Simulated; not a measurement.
# As_F (−1) in a 72-atom cell of MgF2 (P4_2/mnm), part 2 of 2

How does the lattice of MgF2 (P4_2/mnm) respond to As_F at charge −1, and which states lie at the filling edge? The model is a cell of 72 host atoms with 1 F taken out and 1 As put in.

Plane-wave PAW DFT, PBEsol; relaxation and single points of a defect supercell at fixed charge in a uniform background.

So far: The starting structure; Relaxing the atoms, PBEsol.

## Step 3: Single point

Level of this step: plane-wave PAW DFT, PBEsol; single point of a charged defect supercell on the structure relaxed with PBEsol; PAW set soft_1.

The relaxed structure is kept and the sampling changed to a 2×2×2 shifted mesh. This run also reports how far each state near the gap is spread, and the spin density at the nuclei.

The sampling is now a 2×2×2 shifted mesh.

Contents of qm1_M1.point/input.yaml:

```yaml
crystal:
  checkpoint: "../qm1_M1.relax.run"
  host: checkpoint
total_charge: -1
basis:
  ecutwfc: 420
  xc_grid: 2
hamiltonian:
  xc: pbesol
  pseudopotentials: { kind: paw, paw: { folder: soft_1 }, xc_functional: pbe }
kpoints:
  mp_grid: { grid: [2, 2, 2], shift: [0.5, 0.5, 0.5] }
magnetization:
  spin_polarized: true
  initial_magnetization: 1
  spin_locking: { lock_magnetization: hard }
scf:
  occupations: { method: fermi_dirac, width: 0.01 }
  max_iter: 80
output:
  forces: true
  eigenvalues: true
  charged_corrections:
    epsilon: [2.03, 2.03, 2.06]
    static_epsilon: [5.73, 5.73, 4.84]
    defect_position: [0.401731, 0.598269, 0.5]
  eigenstates: { localisation: true }
  populations: true
  efg: {}
  band_densities: [{ bands: [v1, v1] }, { bands: [c1, c1] }]
  write_density: true
  write_potential: true
  volumetric_format: npy
  elf: true
checkpoint:
  read: "../qm1_M1.relax.run"
  write: "../qm1_M1.point.run"
  compress: false
  write_wavefunctions: false
  write_every: 100000
```

Launch:

```console
> dft run input.yaml --threads 4 --pin off --max-ram 15073MiB --backend cpu --events-out ev --progress --plain --runs-dir out
```

Numbers of over 12 decimals in the logs are rounded to 6 here.

The log of the run:

```text
[...]
crystal.checkpoint: the structure is that of <dir>, a `relax` run, at its step 8: its result, under pbesol at a charge of -1 e; 72 atoms read, 0 with a starting moment; crystal.structure_sha256 for this input is
[...]
Crystal: 72 atoms, lattice volume = 791.292 Å³
Basis set: ecut = 420 eV, 15483 PW (Γ), exchange–correlation on 128×128×128 points (8 copies of the dense FFT grid, shifted against one another)
Bands: 365, of which v1, the nominal top of the filled ones, is band 293 counted from 1 (292 counted from 0)
Symmetry: 1 space group operations
[...]
k-points: 4 of 8 (time reversal used)
[...]
Starting moments: Σ|m| = 1 μB on 72 of 72 sites; this step starts from the density that it was given
[...]
SCF iter   6: F=-88428.651776 eV  HF=-88428.651776 eV  |F-HF|=2.85e-9  |Δ(HF+E_count)|=   1.03e-8  Δρ=5.89e-7 (↑5.89e-7 ↓5.31e-7)  dr2=6.38e-9  dr2_m=1.90e-10  M=1.000 μB ∫|m|=1.068 μB  ethr=8.15e-12  ⟨swp⟩=7.1  Hψ=16226  notcnv=0
SCF 1 converged in 6 iterations: F = -88428.651776 eV  dr2 = 6.38e-9
[...]
SCF converged after 6 iterations
Stability checked in part: among states of this total moment the steps that led to this state did not find it unstable. No probe was made; neither looks for a lower state of another moment (fixed_total_moment; see scf.lower_state_search)
Magnetization: 1.0000 μB (293.0000 up, 292.0000 down)
Absolute magnetization: 1.0671 μB (∫|ρ↑−ρ↓|, with the PAW one-centre terms)
[...]
Per-site moments (μB) at R_I (Å): [(8.395321379873013e-5, 0.797040), (-2.4718407675696953e-6, 0.800660), (5.942027662103894e-5, 0.823986), [... 69 left out ...]
Free energy (F): -88428.651776 eV
[...]
Internal energy: -88428.651776 eV  (E = F + TS)
E sigma→0 (E₀):  -88428.651776 eV
Fermi energy:    7.629375 (↑ 8.564486, ↓ 7.629375) eV
[...]
--- Forces (eV/Å), atoms counted from 1 ---
  atom   1  Mg     0.00234989     0.00167131    -0.00050708
  atom   2  Mg     0.00074197     0.00036230    -0.00045567
  [... 12 atoms left out ...]
  atom  15  F     -0.00252869    -0.00274383     0.00335397
  [... 9 atoms left out ...]
  atom  25  Mg     0.01142600     0.00759642     0.00001464
  [... 1 atom left out ...]
  atom  27  F     -0.00119852     0.00504705    -0.00274923
  atom  28  As     0.00470813    -0.00343858    -0.00073535
  [... 4 atoms left out ...]
  atom  33  F     -0.00000058     0.00307408     0.00169055
  [... 14 atoms left out ...]
  atom  48  F      0.00727903     0.00532078    -0.00010025
  [... 13 atoms left out ...]
  atom  62  Mg    -0.00816660    -0.00108706     0.00462424
  [... 2 atoms left out ...]
  atom  65  F     -0.00334615    -0.00217579     0.00350591
  [... 2 atoms left out ...]
  atom  68  Mg    -0.01004333    -0.00928966    -0.00301334
  [... 2 atoms left out ...]
  atom  71  F     -0.00822947    -0.00143164    -0.00481359
  [... 1 atom left out ...]
  max |Σ_I F_I| component: 1.05e-5 eV/Å
--- PAW observables at the nuclei: V_zz in 10²¹ V/m², potentials from the cell's mean, atoms counted from 1 ---
  [... 28 lines on atoms farther from the defect left out ...]
  atom  15  F  V_zz =    -4.836924   η = 0.3269   by run symmetry: allowed
            electrostatic potential = -736.118313 V   contact ρ = 3115.389995 e/Å³   contact ρ_s (e/Å³): all electrons +0.180232, valence +0.212145
  [... 18 lines on atoms farther from the defect left out ...]
  atom  25  Mg V_zz =    -3.948628   η = 0.2546   by run symmetry: allowed
[...]
atom  27  F  V_zz =    -5.345046   η = 0.3349   by run symmetry: allowed
[...]
atom  28  As V_zz =   +51.090313   η = 0.0586   by run symmetry: allowed
[...]
atom  33  F  V_zz =    -5.359728   η = 0.3355   by run symmetry: allowed
[...]
atom  48  F  V_zz =    -4.271933   η = 0.4250   by run symmetry: allowed
[...]
atom  62  Mg V_zz =    -2.253394   η = 0.3043   by run symmetry: allowed
[...]
atom  65  F  V_zz =    -4.935309   η = 0.2894   by run symmetry: allowed
[...]
atom  68  Mg V_zz =    -2.252324   η = 0.3015   by run symmetry: allowed
[...]
atom  71  F  V_zz =    -4.929629   η = 0.2846   by run symmetry: allowed
[...]
F Makov-Payne    = n/a  (the rows are of the electrons' constant alone; dft place-levels tells what screens the charge)
[...]
--- Band table (eV; the first three rows and the last of 8) ---
[...]
[... further k-points left out ...]
--- Löwdin populations: 72 sites ---
  site symbol       q [e]    m [muB]
     0     Mg      8.3487     0.0006
     1     Mg      8.3462    -0.0000
  [... 12 atoms left out ...]
    14      F      7.7735     0.0101
  [... 9 atoms left out ...]
    24     Mg      8.4206    -0.0018
  [... 1 atom left out ...]
    26      F      7.7754     0.0057
    27     As     16.3386     0.8912
  [... 4 atoms left out ...]
    32      F      7.7756     0.0053
  [... 14 atoms left out ...]
    47      F      7.7820     0.0018
  [... 13 atoms left out ...]
    61     Mg      8.4208    -0.0018
  [... 2 atoms left out ...]
    64      F      7.7765     0.0055
  [... 2 atoms left out ...]
    67     Mg      8.4213    -0.0021
  [... 2 atoms left out ...]
    70      F      7.7767     0.0052
  [... 1 atom left out ...]
  spilling = 0.004330 (of n_electrons = 585.000000)
--- Band densities, each state counted as filled ---
  window                                       electrons  max residual (eV)  cut levels
  bands: [v1, v1]                    1.000000 + 1.000000             3.2e-4           0
  bands: [c1, c1]                    1.000000 + 1.000000             1.4e-4           0
```

It took 4.5 min on 4 threads of Arm Neoverse V1, shared host; peak memory 5.4 GiB.

In the SCF lines HF is the Harris–Foulkes energy and dr2 the Hartree energy of the density residual, in eV; the loop may stop once dr2 is under the threshold and the program's other checks hold. Hψ counts applications of the Hamiltonian.

Under PBEsol at a 2×2×2 shifted mesh the largest force component on this structure is 0.01 eV/Å.

From eigenstates.tsv, first k-point; energies on the run's zero. The participation number counts the atoms that a state is spread over, of 72; bands count from 0.

```csv
spin,band,energy (eV),occupation,participation,largest share on,share
down,286,2.171,1.00,20.9,F16,0.10
down,287,2.238,1.00,18.8,F29,0.15
down,288,2.273,1.00,7.7,F35,0.29
down,289,2.380,1.00,20.8,F29,0.10
down,290,6.759,1.00,3.3,As28,0.52
down,291,7.311,1.00,2.8,As28,0.58
down,292,7.945,0.00,2.7,As28,0.60
down,293,10.094,0.00,68.2,As28,0.03
down,294,11.251,0.00,55.4,F18,0.04
down,295,11.333,0.00,59.2,F57,0.03
down,296,11.398,0.00,62.9,F72,0.03
up,287,2.225,1.00,19.9,F29,0.13
up,288,2.259,1.00,8.8,F35,0.25
up,289,2.371,1.00,20.7,F21,0.09
up,290,6.519,1.00,3.3,As28,0.53
up,291,6.825,1.00,2.4,As28,0.63
up,292,7.073,1.00,2.8,As28,0.59
up,293,10.066,0.00,68.9,F57,0.02
up,294,11.230,0.00,55.7,F18,0.04
up,295,11.322,0.00,59.3,F57,0.03
up,296,11.379,0.00,63.0,F41,0.02
up,297,12.174,0.00,53.2,F18,0.04
```

Under PBEsol at the first k-point of a 2×2×2 shifted mesh, the highest filled state is spin down, spread over 3 of 72 atoms, and the lowest empty one, 0.63 eV above it, is spin down, spread over 3 of 72 atoms.

Löwdin populations of the atoms near the centre, and their excess over far atoms of the same element, which can also hold differences between inequivalent host sites (the log counts sites from 0):

```csv
atom,distance from the centre (Å),electrons,excess
As28,0.45,16.339,-
Mg68,2.22,8.421,0.074
Mg62,2.23,8.421,0.074
Mg25,2.43,8.421,0.073
F48,2.76,7.782,0.004
F71,2.91,7.777,-0.001
F65,2.91,7.777,-0.001
F33,3.03,7.776,-0.002
```

The largest moments in the atoms' spheres: As28 0.28, F12 0.03, F15 0.01, F9 0.01, F65 0.01, F71 0.01 μB.

Contact couplings A = (2/3) μ0 ge μB gN μN ρs / (2S h), for each element's most abundant magnetic isotope:

```csv
atom,isotope,distance from the centre (Å),contact spin density (e/Å³),A (MHz)
F12,19F,3.38,0.529,329.7
F15,19F,3.09,0.180,112.4
F9,19F,3.10,0.170,105.8
F65,19F,2.91,0.150,93.5
F71,19F,2.91,0.142,88.5
F27,19F,3.04,0.0932,58.1
F33,19F,3.03,0.0862,53.8
F66,19F,3.33,0.0681,42.5
As28,75As,0.45,-0.305,-34.7
F34,19F,3.14,-0.0291,-18.1
```

Spin density in the ab plane at fractional z = 0.500, through the centre, with atoms of Mg and F and As within 0.45 Å of it.

Ten even steps from '_' (-0.03 e/Å³) to '@' (0.20 e/Å³), each cell a mean:
```
....................................................
....................................................
....................................................
....................................................
....................................................
..................::::::............................
................::--==--::::........................
............____::==##**==::........................
..................--##%%**--::......................
..........::--==..__::**++--::......................
..........--++%%++....::::::........................
..........::++@@@@**::__............................
............--**##++::..__..........................
....--++....::--==--::..............................
..::--==......::::::................................
....................................................
....................................................
....................................................
....................................................
....................................................
....................................................
....................................................
....................................................
....................................................
```
Columns run along a (9.3 Å), rows up along b (9.3 Å). Atoms in or near the plane, at fractional coordinates: Mg at (0.26, 0.26), F at (0.40, 0.10), F at (0.10, 0.40), Mg at (0.22, 0.79), As at (0.36, 0.58), F at (0.08, 0.93), Mg at (0.76, 0.25), F at (0.90, 0.10), F at (0.62, 0.40), Mg at (0.75, 0.75), F at (0.90, 0.59), F at (0.60, 0.90).

Electrostatic potential energy in the ab plane at fractional z = 0.500, through the centre, with atoms of Mg and F and As within 0.45 Å of it. With pseudopotentials it is smooth inside the atoms' cores, unlike the true potential.

Ten even steps from '_' (-60 eV) to '@' (11 eV), each cell a mean:
```
%%==--++@@@@@@@@@@@@@@@@@@@@%%**##@@@@@@@@@@@@@@@@@@
##--::--##@@@@@@@@@@@@@@@@@@++::--##@@@@@@@@@@@@@@@@
%%++--++%%%%%%%%@@@@@@@@@@@@==::--**@@@@@@@@@@@@@@@@
@@@@%%%%**::--**%%@@@@@@@@@@%%++**%%%%##%%%%@@@@@@@@
@@@@@@##::____--%%@@@@@@@@@@@@@@@@%%==::--##%%@@@@@@
@@@@@@%%--____==%%@@@@@@@@@@@@@@@@**..____++%%@@@@@@
@@@@@@%%##==++##%%@@@@@@@@@@@@@@@@##::____++%%@@@@@@
@@@@@@@@@@%%%%%%######%%@@@@@@@@@@%%**==++%%%%%%@@@@
@@@@@@@@@@@@@@##%%%%%%##@@@@@@@@@@@@@@%%%%%%++--++%%
@@@@@@@@@@@@%%##@@@@@@##%%@@@@@@@@@@@@@@@@%%--::--##
@@@@@@@@@@@@%%##@@@@@@##%%@@@@@@@@@@@@@@@@@@++==++%%
@@@@@@@@@@@@@@####%%##%%@@@@@@@@@@@@@@@@@@@@@@%%%%@@
@@%%**##@@@@@@@@%%%%%%@@@@@@@@%%##%%@@@@@@@@@@@@@@@@
@@++----##@@@@@@@@@@@@@@@@@@%%==--++%%@@@@@@@@@@@@@@
@@==::--**@@@@@@@@@@@@@@@@@@##--::==%%@@@@@@@@@@@@@@
@@##++**%%%%####%%@@@@@@@@@@@@**++**%%####%%@@@@@@@@
@@@@@@@@%%++....==%%@@@@@@@@@@@@@@%%++::::**%%@@@@@@
@@@@@@@@%%::____::##@@@@@@@@@@@@@@##::____--%%@@@@@@
@@@@@@@@%%==____==%%@@@@@@@@@@@@@@%%--____==%%@@@@@@
@@@@@@@@@@%%****%%%%%%%%@@@@@@@@@@%%##++++##%%##%%@@
@@@@@@@@@@@@@@@@%%++--==%%@@@@@@@@@@@@%%%%%%==--==%%
@@@@@@@@@@@@@@@@%%==::--**@@@@@@@@@@@@@@@@%%--::--##
@@@@@@@@@@@@@@@@@@**====%%@@@@@@@@@@@@@@@@@@**==++%%
@@@@%%@@@@@@@@@@@@@@%%@@@@@@@@@@@@@@@@@@@@@@@@@@@@@@
```
Columns run along a (9.3 Å; values clipped at the 3rd and 97th percentile), rows up along b (9.3 Å). Atoms in or near the plane, at fractional coordinates: Mg at (0.26, 0.26), F at (0.40, 0.10), F at (0.10, 0.40), Mg at (0.22, 0.79), As at (0.36, 0.58), F at (0.08, 0.93), Mg at (0.76, 0.25), F at (0.90, 0.10), F at (0.62, 0.40), Mg at (0.75, 0.75), F at (0.90, 0.59), F at (0.60, 0.90).

Valence density in the ab plane at fractional z = 0.500, through the centre, with atoms of Mg and F and As within 0.45 Å of it. It is the smooth field of the valence electrons, not physical close to the nuclei.

Ten steps, logarithmic in the rise over the least value, from '0' (0 e/Å³) to '9' (33 e/Å³), each cell a mean:
```
25652000000001243100000000
36763000000002576310000000
25652100000002577410000000
12222552000001354210000000
00015885000000111136510000
00004884000000000169830000
00001442110000000168720000
00000011221100000023312221
00000012565210000000025652
10000013798310000000036763
00000013797310000000025652
00110001343210001000002221
13432000111100134310000000
25763100000001367520000000
25774100000001367630000000
13542111000000245421000000
01111366300000012135520000
00000589500000000158840000
00000377400000000058841000
00000011123210000013312321
00000000246531000000025652
00000000257741000000036763
00000000146531000000024552
12220000012210010000001211
```
Columns run along a (9.3 Å), rows up along b (9.3 Å). Atoms in or near the plane, at fractional coordinates: Mg at (0.26, 0.26), F at (0.40, 0.10), F at (0.10, 0.40), Mg at (0.22, 0.79), As at (0.36, 0.58), F at (0.08, 0.93), Mg at (0.76, 0.25), F at (0.90, 0.10), F at (0.62, 0.40), Mg at (0.75, 0.75), F at (0.90, 0.59), F at (0.60, 0.90).

From the caveats of place-levels on the PBEsol run of this state at a 2×2×2 shifted mesh, each cut to its opening words:

- charge −1 (1 μB): its displacements don't fall off away from the defect: farther atoms stand 0.067 Å off the host's places

## Step 4: Summary of results

```
charge                                                                 : −1
total moment                                                           : 1.00 μB, locked in the input
energy gained in the first finished relaxation of this state as set up : 6.57 eV, from the randomly displaced start
largest displacement from the ideal sites                              : 0.50 Å
neighbours of As28                                                     : Mg 2.30, Mg 2.38, Mg 2.38, F 2.94, F 2.95, F 2.95, F 2.98, F 2.98, F 2.98 Å
correction by place-levels, image charge and alignment (PBEsol)        : 0.10 eV
move of As28 off its site                                              : 0.45 Å
highest filled state at the first k-point                              : spin down, spread over 3 of 72 atoms
lowest empty state at the first k-point                                : 0.63 eV above it, spin down, spread over 3 of 72 atoms
largest contact hyperfine coupling                                     : 330 MHz (19F, F12)
```

**Reading.** At charge −1 the cell relaxes by 6.57 eV from its start (a figure that depends in part on that start) in its first finished relaxation; after the last one (PBEsol) atoms stand up to 0.50 Å from the ideal sites; at the first k-point the highest filled state is spread over 3 of 72 atoms and the lowest empty one lies 0.63 eV above it. place-levels (PBEsol) holds charge −1 at 1 μB, and puts (0/−1) at 5.11 eV and (−1/−2) at 5.63 eV above the valence top, with a gap of 6.89 eV. The energy fell by 6.571 eV from the randomly displaced start; against the sites as typed, F29 ends farthest off, by 0.50 Å, once the mean shift is taken out. Against a neutral run at the same places, place-levels reads the difference in charge as narrow (1.10 Å where it is widest against the cell, wide from 1.61 Å); the carrier so read can be that of either run. Limits: PBEsol makes the gap too small and tends to spread out bound carriers.

[Logs are printed without paths, hosts, clocks, repeated set-up lines and the standing remarks that a program may print on its own settings, such as how far it seeks lower states.]

[Hosts, paths, dates, database ids (printed as entryN), source tags and the programs' standing remarks are cut or masked in the printed files.]

[A defect's name tells the site on which it was built; relaxed atoms can leave that site.]

[For some hosts the program warned that the k-mesh of the response run may be too coarse for force constants and the static dielectric constant; such warnings are not shown here.]
